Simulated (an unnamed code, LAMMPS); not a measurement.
## Neighbourhoods of single atoms in glassy 58ZnO-42GeO2 (mol %) (104 atoms)

Density of this cell: 4.57 g/cm³. The cell holds 104 atoms: 25 Zn, 18 Ge and 61 O. Cell: a = 11.250 Å, b = 11.250 Å, c = 11.250 Å, α = 90.0°, β = 90.0°, γ = 90.0°. 104 atoms (25 Zn, 18 Ge, 61 O) placed at random at 4.35 g/cm³, melted at 4000 K for 10 ps at fixed volume with the Morse and Coulomb pair potential with partial charges (Pedone, Malavasi, Menziani, Cormack and Segre, J. Phys. Chem. B 110, 11780 (2006)). Quenched from 4000 K to 300 K at 200 K/ps and fixed volume, held 10 ps at zero pressure.

Computed with the unnamed code: Kohn-Sham DFT, PBE, PAW (set soft_2), plane waves; cutoff 420 eV, Γ point, gaussian smearing of 0.025 eV. Geometry: the geometry as built.

The whole cell was solved; only parts of it are printed.

Local excerpt of 34 atoms (numbers count through the whole input) about O46, which has 4 bonded neighbours where the commonest count for O is 3; x, y, z are measured from there.

```
atom      x      y      z  distance (Å)  bonds  Löwdin charge (e)     Fx     Fy  Fz (eV/Å)
 O46   0.00   0.00   0.00          0.00      4              -1.21  -0.39   0.08       0.66
Zn12  -0.45   1.73  -0.60          1.89      4               1.47   0.81  -0.60      -0.35
Zn11   0.61   0.18   1.95          2.05      4               1.47   0.54   0.78      -0.45
Zn23  -1.72  -0.97   0.65          2.08      4               1.43   0.53  -0.45      -0.66
Zn14  -0.30  -1.62  -1.39          2.16      4               1.47   0.31   0.49      -0.58
 Zn3   1.95  -1.60   0.49          2.57      4               1.47   0.38  -0.28      -0.85
O102   0.75  -2.80  -0.40          2.93      3              -1.25   0.22  -0.14       0.10
 O60  -2.17  -1.71  -1.12          2.98      3              -1.03   1.69   0.06       1.01
 O44   1.25  -1.53   2.36          3.08      4              -1.25  -0.67  -0.77       0.56
 O98   2.40   1.00   1.78          3.16      3              -1.01  -0.43   0.17       0.79
 O94   3.16  -0.31  -0.55          3.22      3              -0.95  -0.46  -0.68      -0.66
 O71   0.59  -1.05  -2.99          3.22      3              -0.97  -0.23  -1.85       0.42
O103  -1.63   2.78   0.64          3.29      4              -1.03   0.69   0.37       2.58
 O95  -1.95   2.00  -1.79          3.32      3              -1.00   0.51  -0.54      -1.44
 O58  -0.57   1.04   3.18          3.39      3              -1.00  -1.18  -0.56      -2.73
O104  -3.08   0.01   1.47          3.41      4              -1.25  -0.23   1.26       0.80
 O78  -1.68  -2.23   2.14          3.52      4              -1.23   0.30  -0.15       0.13
 O80   0.92   3.35  -1.01          3.62      3              -0.83  -1.31  -0.89      -0.98
Zn18  -2.21   1.63   2.39          3.64      4               1.46  -1.00  -0.04      -0.65
Ge40   3.49   1.10   0.42          3.68      4               1.45  -1.97  -1.83      -0.34
 O96   1.17   1.66  -3.29          3.87      2              -0.79   0.39  -1.54       0.31
Ge38  -2.85   2.98  -0.63          4.16      4               1.50   0.79   0.47      -1.10
Ge35   1.35   0.06  -4.01          4.23      4               1.60   0.33   0.65      -0.72
Zn13  -0.07  -2.69   3.27          4.24      4               1.42  -0.02  -0.55       0.14
 O81   3.41   2.78  -0.03          4.40      3              -0.81   0.61   2.31      -0.67
Ge29   0.93   3.27  -2.90          4.47      4               1.57   0.87   1.12       1.07
Ge37   2.10   4.00   0.09          4.52      4               1.57   1.09  -0.43      -0.68
 O90   3.24  -3.03   1.12          4.58      3              -0.95  -0.32   1.03       1.07
Zn15  -3.26  -1.28   2.95          4.58      4               1.45  -0.77  -0.89       0.37
 O68   1.42   4.05   1.62          4.59      3              -0.99  -1.18  -0.29       1.50
Ge32  -3.66  -2.09  -1.90          4.63      4               1.58   0.88  -0.62      -1.56
 Zn2  -4.61   0.38   0.34          4.64      4               1.50   0.17  -0.49      -0.32
Zn20   0.27  -4.59  -0.70          4.65      4               1.47  -0.06  -0.10      -0.22
Zn21  -0.58   4.35   1.57          4.66      4               1.47  -0.40  -0.40       0.32
```

The column of bonds counts only the pairs O-Zn within 2.48 Å, O-Ge within 2.17 Å; other neighbours, such as metal atoms beside each other in a compound, aren't counted, and periodic images can show an atom twice.

Local excerpt of 22 atoms (numbers count through the whole input) about O70, which bears the longest force; x, y, z are measured from there.

```
atom      x      y      z  distance (Å)  bonds  Löwdin charge (e)     Fx     Fy  Fz (eV/Å)
 O70   0.00   0.00   0.00          0.00      3              -0.99   2.83   0.56       4.24
Ge41  -0.95   0.21  -1.32          1.64      4               1.60  -1.93  -1.30      -1.63
Zn16   0.24  -1.50   1.14          1.90      4               1.51   1.10  -0.07       0.02
 Zn1   1.60   1.29   0.16          2.07      4               1.48  -0.27  -0.34      -1.19
 O63  -0.72   1.82  -1.76          2.63      2              -0.76   1.48   0.21      -1.87
 O48  -0.57  -1.13  -2.35          2.67      3              -0.98   0.61  -1.31      -1.45
 O84  -2.64  -0.16  -1.07          2.85      2              -0.78  -0.32   1.25       0.12
 O50   2.16   0.94  -1.66          2.88      2              -0.95  -0.11   1.22       1.44
 O65  -0.15  -3.00   0.12          3.01      3              -1.21   0.35  -1.48      -1.58
 O81  -1.51  -1.62   2.18          3.11      3              -0.81   0.61   2.31      -0.67
 O76  -0.16   1.72   2.75          3.25      2              -0.79   0.62  -1.41      -0.82
Zn10   0.58  -2.72  -1.74          3.28      4               1.43  -0.57   0.13       0.61
 O51   3.19   0.16   1.02          3.36      3              -1.00  -0.61   1.65      -0.62
 O69  -1.38   3.05   0.52          3.39      2              -0.80   0.16   0.45      -1.03
 O52   2.05  -2.23   1.81          3.54      3              -0.97  -3.23  -0.55       0.73
 O75  -2.72   1.30   1.94          3.59      3              -0.79  -0.91  -0.40      -0.41
Ge37  -2.82  -0.40   2.31          3.66      4               1.57   1.09  -0.43      -0.68
Ge31  -1.54   2.60   2.16          3.72      4               1.56   0.66   0.83      -0.07
Ge27  -1.17   3.39  -1.28          3.81      4               1.58   0.55  -0.09       2.53
 O91   2.50  -1.73  -2.30          3.81      4              -1.00   0.11  -3.62       0.98
Ge36   2.46  -0.13  -2.91          3.82      4               1.55  -1.25   0.73       0.58
 O86   2.44   3.05   0.60          3.95      3              -0.99  -0.14  -1.89       0.47
```

The column of bonds counts only the pairs O-Zn within 2.48 Å, O-Ge within 2.17 Å; other neighbours, such as metal atoms beside each other in a compound, aren't counted, and periodic images can show an atom twice.

The surroundings of O102, whose charge lies farthest from its element's mean, nearest first, numbered as they follow in the input and with coordinates relative to it.

```
atom      x      y      z  distance (Å)  bonds  Löwdin charge (e)     Fx     Fy  Fz (eV/Å)
O102   0.00   0.00   0.00          0.00      3              -1.25   0.22  -0.14       0.10
Zn14  -1.05   1.18  -0.99          1.86      4               1.47   0.31   0.49      -0.58
Zn20  -0.48  -1.78  -0.30          1.87      4               1.47  -0.06  -0.10      -0.22
 Zn3   1.20   1.21   0.89          1.92      4               1.47   0.38  -0.28      -0.85
 O90   2.49  -0.23   1.52          2.92      3              -0.95  -0.32   1.03       1.07
 O46  -0.75   2.80   0.40          2.93      4              -1.21  -0.39   0.08       0.66
 O85  -0.88  -1.91  -2.17          3.02      3              -1.20  -0.51   0.40      -0.28
Ge31   2.63  -1.45   0.34          3.02      4               1.56   0.66   0.83      -0.07
 O44   0.50   1.27   2.76          3.08      4              -1.25  -0.67  -0.77       0.56
 O75   1.45  -2.75   0.12          3.11      3              -0.79  -0.91  -0.40      -0.41
 O71  -0.16   1.76  -2.59          3.14      3              -0.97  -0.23  -1.85       0.42
 O60  -2.93   1.10  -0.73          3.21      3              -1.03   1.69   0.06       1.01
 O69   2.79  -1.00  -1.30          3.23      2              -0.80   0.16   0.45      -1.03
Zn23  -2.47   1.84   1.05          3.25      4               1.43   0.53  -0.45      -0.66
 O55  -1.77  -2.54   1.02          3.26      4              -1.23  -0.11   0.79      -1.19
 Zn4  -0.40  -0.35  -3.27          3.32      4               1.46  -1.02   0.71       0.26
 O94   2.40   2.49  -0.15          3.47      3              -0.95  -0.46  -0.68      -0.66
 O78  -2.43   0.57   2.53          3.56      4              -1.23   0.30  -0.15       0.13
 Zn7  -2.69  -1.33   2.21          3.72      4               1.46  -0.52   0.41       1.37
Zn13  -0.82   0.11   3.67          3.76      4               1.42  -0.02  -0.55       0.14
Zn11  -0.14   2.98   2.35          3.80      4               1.47   0.54   0.78      -0.45
 Zn9  -3.48  -2.16  -0.05          4.10      4               1.43  -0.05   0.21       0.15
 Zn8   2.08   0.49   3.52          4.12      4               1.50   0.89  -0.17       0.17
```

The column of bonds counts only the pairs O-Zn within 2.48 Å, O-Ge within 2.17 Å; other neighbours, such as metal atoms beside each other in a compound, aren't counted, and periodic images can show an atom twice.

A closer look about O87, picked at random: 37 atoms, nearest first, numbered in the order of the input, with positions taken from that point.

```
atom      x      y      z  distance (Å)  bonds  Löwdin charge (e)     Fx     Fy  Fz (eV/Å)
 O87   0.00   0.00   0.00          0.00      3              -0.98   0.42   2.60      -1.16
Ge34   0.09  -1.24   1.16          1.70      4               1.55   0.45  -3.26       0.94
 Zn6  -0.82   1.71   0.38          1.93      4               1.44  -0.03   0.58      -0.17
Zn15  -0.39  -0.37  -1.97          2.04      4               1.45  -0.77  -0.89       0.37
 O49  -1.02  -2.48   0.49          2.72      2              -0.78   0.54  -0.93       0.40
 O97  -2.13  -1.10  -1.63          2.90      2              -0.99   0.33   2.09      -1.58
 O53  -0.49  -0.86   2.74          2.91      2              -0.79  -1.24   1.25       1.00
 O47   1.63  -1.96   1.57          2.99      2              -0.97   0.46  -0.36      -0.62
 O57  -2.70   1.05   1.03          3.08      3              -0.97   0.79   1.54       0.73
 O78   1.19  -1.32  -2.78          3.30      4              -1.23   0.30  -0.15       0.13
 O99   1.52   2.84   0.81          3.32      2              -0.98  -2.89   0.74       0.65
 O54  -0.96   2.93  -1.47          3.41      3              -0.97   3.21  -3.06       0.38
Ge30  -2.43  -2.37  -0.56          3.44      4               1.56   1.77   1.37       0.69
 O58   2.30   1.95  -1.74          3.48      3              -1.00  -1.18  -0.56      -2.73
O104  -0.21   0.92  -3.44          3.57      4              -1.25  -0.23   1.26       0.80
Ge28   2.77   2.34  -0.18          3.63      4               1.56   2.20   0.57       2.97
Zn18   0.66   2.53  -2.52          3.63      4               1.46  -1.00  -0.04      -0.65
 O79   3.42   1.07   0.82          3.68      2              -0.80  -0.43  -1.86      -1.21
Zn13   2.80  -1.78  -1.64          3.70      4               1.42  -0.02  -0.55       0.14
 O88   1.50  -3.44  -1.22          3.95      3              -0.98  -0.16   1.94      -0.86
 O91  -0.96   3.57   1.82          4.12      4              -1.00   0.11  -3.62       0.98
 O66  -3.68  -1.81   0.57          4.14      2              -0.76  -1.27  -0.63       1.28
Ge42  -4.07  -0.03   0.88          4.16      4               1.53   0.56  -1.58       0.00
 Zn5   0.88   3.31   2.55          4.27      4               1.48   0.54  -0.30       0.65
Zn23   1.15  -0.06  -4.26          4.42      4               1.43   0.53  -0.45      -0.66
Zn10  -2.88   2.58   2.38          4.54      4               1.43  -0.57   0.13       0.61
 Zn7   0.93  -3.22  -3.11          4.57      4               1.46  -0.52   0.41       1.37
Ge32  -0.79  -1.19   4.44          4.66      4               1.58   0.88  -0.62      -1.56
Zn11   3.48   1.08  -2.96          4.70      4               1.47   0.54   0.78      -0.45
 Zn4   3.22  -2.25   2.67          4.75      4               1.46  -1.02   0.71       0.26
 O89  -4.73   0.04  -0.75          4.79      3              -0.99  -0.57   0.59      -1.63
Ge43  -2.25   3.95  -1.55          4.80      4               1.57  -2.38   2.34       2.51
 O71   3.46  -0.14   3.35          4.82      3              -0.97  -0.23  -1.85       0.42
 O77  -2.72  -3.64  -1.65          4.83      2              -0.77  -1.38  -2.19      -0.39
 O44   4.12  -0.62  -2.55          4.89      4              -1.25  -0.67  -0.77       0.56
Ge35   4.21   0.97   2.33          4.91      4               1.60   0.33   0.65      -0.72
Zn19  -4.29   1.42  -1.93          4.92      4               1.49  -0.15   0.24       0.42
```

The column of bonds counts only the pairs O-Zn within 2.48 Å, O-Ge within 2.17 Å; other neighbours, such as metal atoms beside each other in a compound, aren't counted, and periodic images can show an atom twice.

Neighbours are counted within 2.48 Å (O-Zn), 2.17 Å (O-Ge).

Length of the force by element and coordination:

```
element  coordination  atoms  mean length of the force (eV/Å)  spread  least  most
     Ge           all     18                             2.32   0.905   1.02  4.18
      O           all     61                             1.97   0.911  0.281  5.13
      O             2     18                             1.96   0.655  0.851  3.18
      O             3     36                             2.03   0.970  0.281  5.13
      O             4      7                             1.67    1.09  0.359  3.75
     Zn           all     25                            0.851   0.344  0.247  1.53
```

Löwdin charges by element and coordination (they lack the spilled electrons, 0.061 e an atom on average):

```
element  coordination  atoms  mean charge (e)  spread   least    most
     Ge           all     18             1.56  0.0387    1.45    1.61
      O           all     61           -0.955   0.140   -1.25  -0.759
      O             2     18           -0.827  0.0795  -0.991  -0.759
      O             3     36           -0.976   0.101   -1.25  -0.793
      O             4      7            -1.17   0.102   -1.25  -0.996
     Zn           all     25             1.47  0.0223    1.42    1.51
```

The quench rate of 200 K/ps is many orders above laboratory rates, so the cell is likely richer in defects and strain than a real sample. The force components of 1.2 eV/Å r.m.s. hold both thermal displacement and the mismatch between the potential that made the cell and DFT. The network of bonds at the start is that of the classical potential that made the cell, and needn't be the one that DFT or experiment would give. Only the Γ point is sampled, in a cell whose shortest periodic width is 11 Å. The Löwdin charges lack the electrons that the projection spills, 0.061 e an atom on average.

Cost of the run (unnamed code, SCF and DOS, PBE, Zn25Ge18O61, 104 atoms, k-mesh 1×1×1, cutoff 420 eV): 38 s of wall time on 4 threads of Arm Neoverse V2, shared host.

[Logs are printed without paths, hosts, clocks, repeated set-up lines and the standing remarks that a program may print on its own settings, such as how far it seeks lower states.]

[Hosts, paths, dates, database ids (printed as entryN), source tags and the programs' standing remarks are cut or masked in the printed files.]
